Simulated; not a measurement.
# Charge state −1 of In_Sr in SrO (Fm-3m)

One charge state (−1) of a substitutional impurity in SrO (Fm-3m), run in a cell of 54 host atoms with 1 Sr taken out and 1 In put in.

Calculated with an electronic-structure code; plane-wave PAW DFT, r2SCAN; relaxation and single points of a defect supercell at fixed charge in a uniform background.

**1. The starting structure**

The cell holds 54 atoms: 26 Sr, 27 O and 1 In. Its edges and angles: a = 10.947 Å, b = 10.947 Å, c = 10.947 Å, α = 60.0°, β = 60.0°, γ = 60.0°. It derives from SrO (space group Fm-3m). Nearest the centre at fractional (0.500, 0.500, 0.500): In27 at 0.00 Å, O30 at 2.58 Å, O36 at 2.58 Å, O52 at 2.58 Å, O48 at 2.58 Å, O46 at 2.58 Å, O34 at 2.58 Å, Sr11 at 3.65 Å. The cell carries charge −1.

Screening for the image-charge correction: ε∞ = 3.86, ε0 = 21.43, computed on the host (DFPT, PBEsol, on the r2SCAN cell), and a cell off the functional's own equilibrium shifts the ionic part.

The cell's shortest repeat is 10.9 Å.

**2. Relaxing the atoms, r2SCAN**

Random displacements of about 0.05 Å break the site symmetry at the start, so that the relaxation can reach a distorted minimum if there is one. Forces are taken at one point at (¼, ¼, ¼). The cell holds 1 electron more than the neutral one, with a uniform background that keeps it neutral on the whole.

The input, qm1.relax/input.yaml:

```yaml
crystal:
  lattice:
    - [0.0, 7.74040792, 7.74040792]
    - [7.74040792, 0.0, 7.74040792]
    - [7.74040792, 7.74040792, 0.0]
  atoms:
    - { symbol: Sr, position: [0.16666667, 0.16666667, 0.16666667] }
    - { symbol: O, position: [0.0, 0.0, 0.0] }
    - { symbol: Sr, position: [0.16666667, 0.16666667, 0.5] }
    - { symbol: O, position: [0.0, 0.0, 0.33333333] }
    - { symbol: Sr, position: [0.16666667, 0.16666667, 0.83333333] }
    - { symbol: O, position: [0.0, 0.0, 0.66666667] }
    - { symbol: Sr, position: [0.16666667, 0.5, 0.16666667] }
    - { symbol: O, position: [0.0, 0.33333333, 0.0] }
    - { symbol: Sr, position: [0.16666667, 0.5, 0.5] }
    - { symbol: O, position: [0.0, 0.33333333, 0.33333333] }
    - { symbol: Sr, position: [0.16666667, 0.5, 0.83333333] }
    - { symbol: O, position: [0.0, 0.33333333, 0.66666667] }
    - { symbol: Sr, position: [0.16666667, 0.83333333, 0.16666667] }
    - { symbol: O, position: [0.0, 0.66666667, 0.0] }
    - { symbol: Sr, position: [0.16666667, 0.83333333, 0.5] }
    - { symbol: O, position: [0.0, 0.66666667, 0.33333333] }
    - { symbol: Sr, position: [0.16666667, 0.83333333, 0.83333333] }
    - { symbol: O, position: [0.0, 0.66666667, 0.66666667] }
    - { symbol: Sr, position: [0.5, 0.16666667, 0.16666667] }
    - { symbol: O, position: [0.33333333, 0.0, 0.0] }
    - { symbol: Sr, position: [0.5, 0.16666667, 0.5] }
    - { symbol: O, position: [0.33333333, 0.0, 0.33333333] }
    - { symbol: Sr, position: [0.5, 0.16666667, 0.83333333] }
    - { symbol: O, position: [0.33333333, 0.0, 0.66666667] }
    - { symbol: Sr, position: [0.5, 0.5, 0.16666667] }
    - { symbol: O, position: [0.33333333, 0.33333333, 0.0] }
    - { symbol: In, position: [0.5, 0.5, 0.5] }
    - { symbol: O, position: [0.33333333, 0.33333333, 0.33333333] }
    - { symbol: Sr, position: [0.5, 0.5, 0.83333333] }
    - { symbol: O, position: [0.33333333, 0.33333333, 0.66666667] }
    - { symbol: Sr, position: [0.5, 0.83333333, 0.16666667] }
    - { symbol: O, position: [0.33333333, 0.66666667, 0.0] }
    - { symbol: Sr, position: [0.5, 0.83333333, 0.5] }
    - { symbol: O, position: [0.33333333, 0.66666667, 0.33333333] }
    - { symbol: Sr, position: [0.5, 0.83333333, 0.83333333] }
    - { symbol: O, position: [0.33333333, 0.66666667, 0.66666667] }
    - { symbol: Sr, position: [0.83333333, 0.16666667, 0.16666667] }
    - { symbol: O, position: [0.66666667, 0.0, 0.0] }
    - { symbol: Sr, position: [0.83333333, 0.16666667, 0.5] }
    - { symbol: O, position: [0.66666667, 0.0, 0.33333333] }
    - { symbol: Sr, position: [0.83333333, 0.16666667, 0.83333333] }
    - { symbol: O, position: [0.66666667, 0.0, 0.66666667] }
    - { symbol: Sr, position: [0.83333333, 0.5, 0.16666667] }
    - { symbol: O, position: [0.66666667, 0.33333333, 0.0] }
    - { symbol: Sr, position: [0.83333333, 0.5, 0.5] }
    - { symbol: O, position: [0.66666667, 0.33333333, 0.33333333] }
    - { symbol: Sr, position: [0.83333333, 0.5, 0.83333333] }
    - { symbol: O, position: [0.66666667, 0.33333333, 0.66666667] }
    - { symbol: Sr, position: [0.83333333, 0.83333333, 0.16666667] }
    - { symbol: O, position: [0.66666667, 0.66666667, 0.0] }
    - { symbol: Sr, position: [0.83333333, 0.83333333, 0.5] }
    - { symbol: O, position: [0.66666667, 0.66666667, 0.33333333] }
    - { symbol: Sr, position: [0.83333333, 0.83333333, 0.83333333] }
    - { symbol: O, position: [0.66666667, 0.66666667, 0.66666667] }
  host:
    repeats: [3, 3, 3]
    atoms:
      - { symbol: Sr, position: [0.5, 0.5, 0.5] }
      - { symbol: O, position: [0.0, 0.0, 0.0] }
total_charge: -1
basis:
  ecutwfc: 500
  xc_grid: 2
hamiltonian:
  xc: r2scan
  pseudopotentials: { kind: paw, paw: { folder: soft_1 } }
kpoints:
  mp_grid: { grid: [1, 1, 1], shift: [0.25, 0.25, 0.25] }
scf:
  occupations: { method: fixed }
  max_iter: 60
output:
  forces: true
  charged_corrections:
    epsilon: 3.86
    static_epsilon: 21.43
    defect_position: [0.5, 0.5, 0.5]
relax:
  f_tol: 0.02
  max_steps: 80
  random_displacement: { amplitude: 0.05, seed: 372 }
checkpoint:
  write: "../qm1.relax.run"
  compress: false
  write_wavefunctions: true
  write_every: 100000
```

Run with:

```sh
$ dft run input.yaml --threads 4 --pin off --max-ram 15073MiB --backend cpu --events-out ev --progress --plain --runs-dir out
```

Numbers of over 12 decimals in the logs are rounded to 6 here.

The program printed:

```text
[... repeated set-up lines and file paths are left out, and long positions are rounded to six places ...]
Engine: dft, x86_64-unknown-linux-gnu
Pseudopotentials: kind: paw
Pseudopotential: Sr, paw, valence charge 10, recommended cutoff 500 eV (meta_gga), soft_1/Sr.paw
Pseudopotential: O, paw, valence charge 6, recommended cutoff 500 eV (meta_gga), soft_1/O.paw
Pseudopotential: In, paw, valence charge 13, recommended cutoff 500 eV (meta_gga), soft_1/In.paw
Functional definition: r2SCAN
  parameter k0 = 0.174
  parameter k1 = 0.065
  parameter a1 = 4.9479
  exchange = r2scan_x(k0 = k0, k1 = k1, a1 = a1)
  correlation = r2scan_c
Crystal: 54 atoms, lattice volume = 927.516 Å³
Basis set: ecut = 500 eV, 23505 PW (Γ), exchange–correlation on 160×160×160 points (8 copies of the dense FFT grid, shifted against one another)
Bands: 272, of which v1, the nominal top of the filled ones, is band 218 counted from 1 (217 counted from 0)
Symmetry: 1 space group operations
k-points: 1
Non-local potential: Sr, projectors of the file, l = 0: 3, l = 1: 2, l = 2: 2
Non-local potential: O, projectors of the file, l = 0: 2, l = 1: 2, l = 2: 1
Non-local potential: In, projectors of the file, l = 0: 2, l = 1: 2, l = 2: 2, l = 3: 1
PAW form: soft (Blöchl's): semilocal exchange-correlation on the pseudo side does not see the compensation charge
PAW frozen core: Sr, regenerated for the run's functional (the file was generated under x = pbe(κ = 0.804, μ = 0.219515), c = pbe(β = 0.066725))
PAW frozen core: O, regenerated for the run's functional (the file was generated under x = pbe(κ = 0.804, μ = 0.219515), c = pbe(β = 0.066725))
PAW frozen core: In, regenerated for the run's functional (the file was generated under x = pbe(κ = 0.804, μ = 0.219515), c = pbe(β = 0.066725))
PAW one-centre angular grid: Sr, 302 points (default); XC on 160 Gauss nodes
PAW one-centre angular grid: O, 302 points (default); XC on 160 Gauss nodes
PAW one-centre angular grid: In, 590 points (default); XC on 160 Gauss nodes
Initial density: superposition of atomic densities (chi_scale 0.1, normalization cell, long waves kept (reshape's long-wave potential 0.15 eV rms))
Initial wavefunctions: pseudopotential atomic-orbital guess
Functional: x = r2scan, c = r2scan; τ floored in thin density (d = 2e-4 eV/Å³)
SCF iter   1: F=—  HF=-113474.488211 eV  |F-HF|=—  |Δ(HF+E_count)|=         —  Δρ=8.03e-2  dr2=5.87e1  dr2_τ=2.03e0  ethr=3.10e-3  ⟨swp⟩=17.0  Hψ=1951  notcnv=0  defer=50
preconditioner: auto → Resta (q_TF=auto, 2.406 Å⁻¹)  ε∞=3.2  [insulator: Δε(μ)=0.031 eV  Ē_g=15.942 eV  n_scr=228 (ndim 8)  ℏωp=23.9 eV  f_vac=0.000  ε∞_Penn≈3.2]
SCF iter   2: F=—  HF=-113472.580719 eV  |F-HF|=—  |Δ(HF+E_count)|=    1.91e0  Δρ=3.54e-2  dr2=1.41e1  dr2_τ=2.00e0  ethr=3.10e-3  ⟨swp⟩=6.0  Hψ=558  notcnv=0  defer=50
SCF iter   3: F=—  HF=-113471.409387 eV  |F-HF|=—  |Δ(HF+E_count)|=    1.17e0  Δρ=1.62e-2  dr2=2.97e0  dr2_τ=1.06e-1  ethr=3.10e-3  ⟨swp⟩=2.0  Hψ=376  notcnv=0  defer=51
SCF iter   4: F=—  HF=-113472.360115 eV  |F-HF|=—  |Δ(HF+E_count)|=   9.51e-1  Δρ=4.48e-3  dr2=2.69e-1  dr2_τ=2.04e-2  ethr=6.82e-4  ⟨swp⟩=4.0  Hψ=418  notcnv=0  defer=51
SCF iter   5: F=—  HF=-113472.359144 eV  |F-HF|=—  |Δ(HF+E_count)|=   9.72e-4  Δρ=2.30e-3  dr2=6.83e-2  dr2_τ=3.71e-3  ethr=6.17e-5  ⟨swp⟩=7.0  Hψ=470  notcnv=0  defer=52
SCF iter   6: F=—  HF=-113472.355995 eV  |F-HF|=—  |Δ(HF+E_count)|=   3.15e-3  Δρ=1.63e-3  dr2=1.98e-2  dr2_τ=2.26e-3  ethr=1.57e-5  ⟨swp⟩=4.0  Hψ=402  notcnv=0  defer=52
SCF iter   7: F=—  HF=-113472.352644 eV  |F-HF|=—  |Δ(HF+E_count)|=   3.35e-3  Δρ=2.98e-4  dr2=8.13e-4  dr2_τ=6.38e-5  ethr=4.55e-6  ⟨swp⟩=2.0  Hψ=460  notcnv=0  defer=52
SCF iter   8: F=—  HF=-113472.354484 eV  |F-HF|=—  |Δ(HF+E_count)|=   1.84e-3  Δρ=1.11e-4  dr2=1.06e-4  dr2_τ=1.30e-5  ethr=1.86e-7  ⟨swp⟩=4.0  Hψ=395  notcnv=0  defer=52
SCF iter   9: F=—  HF=-113472.354493 eV  |F-HF|=—  |Δ(HF+E_count)|=   8.98e-6  Δρ=7.29e-5  dr2=4.56e-5  dr2_τ=4.97e-6  ethr=2.44e-8  ⟨swp⟩=4.0  Hψ=411  notcnv=0  defer=52
SCF iter  10: F=-113472.354487 eV  HF=-113472.354487 eV  |F-HF|=3.46e-7  |Δ(HF+E_count)|=   5.96e-6  Δρ=1.37e-5  dr2=1.72e-6  dr2_τ=1.21e-7  ethr=2.29e-9  ⟨swp⟩=5.0  Hψ=1095  notcnv=0
SCF 1 converged in 10 iterations: F = -113472.354487 eV  dr2 = 1.72e-6
  greatest PAW one-centre occupation: 0.989 electrons in one spin orbital (limit 2), on the Sr atom at site 40 (counted from 0), in its partial waves of l = 0
relax step   1: F+E_penalty+E_count = -113472.35448741 eV  Δ(F+E_penalty+E_count) = +0.000e0 eV  max|allowed force component| = 1.346e0 eV/Å  Δτ_max = 0.0000 Å  (10 SCF iters, dr2 threshold 1.00e-5 eV, accepted)
[... the SCF cycles and remarks between the steps are left out from here to the last step ...]
relax step   2: F+E_penalty+E_count = -113473.06528603 eV  Δ(F+E_penalty+E_count) = -7.108e-1 eV  max|allowed force component| = 8.532e-1 eV/Å  Δτ_max = 0.1949 Å  (7 SCF iters, dr2 threshold 1.00e-4 eV, accepted)
relax step   3: F+E_penalty+E_count = -113473.47960841 eV  Δ(F+E_penalty+E_count) = -4.143e-1 eV  max|allowed force component| = 1.286e-1 eV/Å  Δτ_max = 0.0857 Å  (6 SCF iters, dr2 threshold 4.55e-5 eV, accepted)
relax step   4: F+E_penalty+E_count = -113473.49314157 eV  Δ(F+E_penalty+E_count) = -1.353e-2 eV  max|allowed force component| = 5.860e-3 eV/Å  Δτ_max = 0.0169 Å  (6 SCF iters, dr2 threshold 1.03e-6 eV, accepted)
iter 1 solved again at ethr=1.93e-10 eV; its pass at ethr=3.10e-3 eV (dr2=8.40e-7 eV) is discarded
SCF iter   1: F=—  HF=-113473.493142 eV  |F-HF|=—  |Δ(HF+E_count)|=         —  Δρ=1.05e-5  dr2=8.40e-7  dr2_τ=1.04e-7  ethr=1.93e-10  ⟨swp⟩=1.0  Hψ=686  notcnv=0  defer=51
SCF iter   2: F=—  HF=-113473.493142 eV  |F-HF|=—  |Δ(HF+E_count)|=   1.82e-8  Δρ=4.70e-6  dr2=1.64e-7  dr2_τ=3.25e-8  ethr=1.93e-10  ⟨swp⟩=2.0  Hψ=416  notcnv=0  defer=51
SCF iter   3: F=-113473.493142 eV  HF=-113473.493142 eV  |F-HF|=2.65e-8  |Δ(HF+E_count)|=   2.05e-8  Δρ=2.45e-6  dr2=4.77e-8  dr2_τ=3.58e-9  ethr=2.29e-11  ⟨swp⟩=4.0  Hψ=794  notcnv=0
SCF 5 converged in 3 iterations: F = -113473.493142 eV  dr2 = 4.77e-8
relax step   5: F+E_penalty+E_count = -113473.49314201 eV  Δ(F+E_penalty+E_count) = -4.399e-7 eV  max|allowed force component| = 5.868e-3 eV/Å  Δτ_max = 0.0000 Å  (3 SCF iters, accepted)
NSCF: frozen V_eff on 1 k-points
the band table was solved once a step of the walk had ended and its energy, with any forces and stress, was formed, with the checks that follow a solve (1418 applications of the Hamiltonian). They found nothing against the state; [...]
iter 1 solved again at ethr=1.10e-11 eV; its pass at ethr=3.10e-3 eV (dr2=4.78e-8 eV) is discarded
SCF iter   1: F=—  HF=-113473.493142 eV  |F-HF|=—  |Δ(HF+E_count)|=         —  Δρ=2.45e-6  dr2=4.76e-8  dr2_τ=3.57e-9  ethr=1.10e-11  ⟨swp⟩=1.0  Hψ=755  notcnv=0
SCF iter   2: F=-113473.493142 eV  HF=-113473.493142 eV  |F-HF|=1.15e-8  |Δ(HF+E_count)|=   2.00e-8  Δρ=1.52e-6  dr2=2.02e-8  dr2_τ=1.16e-9  ethr=1.09e-11  ⟨swp⟩=3.0  Hψ=656  notcnv=0
SCF 6 converged in 2 iterations: F = -113473.493142 eV  dr2 = 2.02e-8
NSCF: frozen V_eff on 1 k-points
the band table was solved once a step of the walk had ended and its energy, with any forces and stress, was formed, with the checks that follow a solve (956 applications of the Hamiltonian). They found nothing against the state; [...]
SCF converged after 2 iterations
Free energy (F): -113473.493142 eV
Harris-Foulkes:  -113473.493142 eV  (|F-HF|=1.15e-8)
Internal energy: -113473.493142 eV  (E = F + TS)
E sigma→0 (E₀):  -113473.493142 eV
Fermi energy:    9.334152 eV
--- Per-component energies (eV) ---
  E_band       = -1880.476082
  E_kinetic    = 10945.773629
  E_local      = -24412.600241  (includes V_loc(G=0)·N_el)
  E_nonlocal   = 7773.742762
  E_hartree    = 6692.101025
  E_xc         = -6405.627553
  E_vxc        = -7386.229516  (∫ρ·V_xc dr)
  E_paw        = -79177.389615  (= ΣΔE_a)
  E_vpaw       = -2610.862257  (= ΣTr[D̂ρ^β])
  E_aug_tail   = 0.007445  (compensation charges beyond the density's cutoff)
  E_vtau       = 425.490137  (kinetic-family band-sum trace: ∫τ·v_τ [+ j·A + Jᵃ·Aᵃ] dr)
  E_ewald      = -28885.806792
  E_core_change = -3.693802  (= ΣΔE_core)
  E_smearing   = -0.000000  (= −TS)
  E_closure    = -0.000000  (closes the sum)
  E_deformation_potential = -18.448172  (in the stress; not in F)
  Σ components = -113473.493142   (vs F -113473.493142, Δ=0.00e0)
--- Forces (eV/Å), atoms counted from 1 ---
  atom   1  Sr    -0.00043749    -0.00164248    -0.00195181
  atom   2  O     -0.00147473    -0.00305419     0.00140209
  [... 6 atoms left out ...]
  atom   9  Sr     0.00053696     0.00244037     0.00124409
  [... 1 atom left out ...]
  atom  11  Sr    -0.00157303    -0.00032829     0.00130557
  [... 3 atoms left out ...]
  atom  15  Sr    -0.00197965    -0.00055668    -0.00022194
  [... 11 atoms left out ...]
  atom  27  In     0.00255779     0.00330697     0.00163891
  [... 2 atoms left out ...]
  atom  30  O      0.00472149     0.00261980    -0.00089612
  [... 3 atoms left out ...]
  atom  34  O      0.00364819     0.00058190     0.00239008
  [... 1 atom left out ...]
  atom  36  O     -0.00392763     0.00172357    -0.00143639
  [... 9 atoms left out ...]
  atom  46  O     -0.00091396     0.00054722     0.00105910
  [... 1 atom left out ...]
  atom  48  O      0.00207312     0.00075587    -0.00175549
  [... 3 atoms left out ...]
  atom  52  O      0.00125977     0.00104445    -0.00079479
  [... 2 atoms left out ...]
  max |Σ_I F_I| component: 1.17e-2 eV/Å
--- Charged-cell corrections in eV (Makov–Payne, q = -1.000 e, ε = 21.430) ---
  F (periodic)     = -113473.493142  (uncorrected; the corrections below are reported, never added to it)
  E_corr1          = +0.099502  (monopole, q²α_M/2εL)
  F Makov-Payne    = -113473.393640  (F + E_corr1; no measured alignment; for a localised charge, not one spread in a band: unchecked)
  no potential alignment in this run, which stands beside a crystal: run the host's input off dft write-host-input, and read the two finished runs by dft place-levels (neither reads a slab, a wire or a sheet, whose cell leaves a vacuum)
--- Band table (eV) ---
  k-point 0: bands = ["-25.9236", "-25.8866", "-25.8533", "-25.8531", [... 264 left out ...] "15.5169", "15.5560", "15.5562", "15.6929"]
--- Relaxed structure (5 steps of the walk, 5 accepted, 0 SCFs on fresh bases) ---
  F+E_penalty+E_count = -113473.49314201 eV   max|allowed force component| = 5.868e-3 eV/Å
  atoms:
    - { symbol: Sr, position: [0.166891, 0.165855, 0.166644] }
    - { symbol: O, position: [0.000325, -0.000398, 0.000600] }
    [... 6 atoms left out ...]
    - { symbol: Sr, position: [0.169738, 0.499426, 0.500232] }
    [... 1 atom left out ...]
    - { symbol: Sr, position: [0.169892, 0.499601, 0.830729] }
    [... 3 atoms left out ...]
    - { symbol: Sr, position: [0.169854, 0.829984, 0.500447] }
    [... 11 atoms left out ...]
    - { symbol: In, position: [0.500566, 0.498964, 0.499362] }
    [... 2 atoms left out ...]
    - { symbol: O, position: [0.323045, 0.321932, 0.677622] }
    [... 3 atoms left out ...]
    - { symbol: O, position: [0.323170, 0.676772, 0.322822] }
    [... 1 atom left out ...]
    - { symbol: O, position: [0.322044, 0.677615, 0.678243] }
    [... 9 atoms left out ...]
    - { symbol: O, position: [0.677573, 0.322389, 0.323201] }
    [... 1 atom left out ...]
    - { symbol: O, position: [0.678368, 0.321328, 0.677848] }
    [... 3 atoms left out ...]
    - { symbol: O, position: [0.678135, 0.677061, 0.322209] }
    [... 2 atoms left out ...]
```

Wall time 2.5 min (4 threads of Intel Xeon Platinum 8259CL at 2.50GHz (Skylake/Cascade Lake), shared host); peak memory 2.4 GiB.

Step by step:

```
step  energy less that of the first step (eV)  largest force component (eV/Å)
   1                                   0.0000                          1.3463
   2                                  -0.7108                          0.8532
   3                                  -1.1251                          0.1286
   4                                  -1.1387                          0.0059
   5                                  -1.1387                          0.0059
```

The atoms that moved most (Å, from the sites as typed, ahead of the random displacement, the mean shift of all atoms taken out):

```
atom      dx      dy      dz  length
 O36   0.177  -0.003  -0.002   0.177
 O48  -0.004   0.172  -0.001   0.172
 O52  -0.003  -0.003   0.170   0.170
 O30  -0.001   0.000  -0.167   0.167
 O34  -0.001  -0.165   0.001   0.165
 O46  -0.161   0.001   0.001   0.161
Sr29  -0.023  -0.024   0.000   0.033
Sr33  -0.022   0.000  -0.024   0.032
```

The largest force component ends at 0.0059 eV/Å, within the tolerance of 0.02 eV/Å. The energy fell by 1.14 eV, counted from the randomly displaced start.

Neighbours of In27 at the end:

```
atom  distance (Å)
 O46         2.730
 O34         2.740
 O30         2.744
 O52         2.753
 O48         2.758
 O36         2.767
Sr25         3.610
Sr21         3.612
 Sr9         3.614
Sr43         3.615
Sr31         3.617
Sr39         3.617
Sr23         3.621
Sr15         3.622
Sr45         3.623
Sr11         3.624
```

(Continued in part 2 of 2.)

[Logs are printed without paths, hosts, clocks, repeated set-up lines and the standing remarks that a program may print on its own settings, such as how far it seeks lower states.]

[Hosts, paths, dates, database ids (printed as entryN), source tags and the programs' standing remarks are cut or masked in the printed files.]

[A defect's name tells the site on which it was built; relaxed atoms can leave that site.]

[For some hosts the program warned that the k-mesh of the response run may be too coarse for force constants and the static dielectric constant; such warnings are not shown here.]
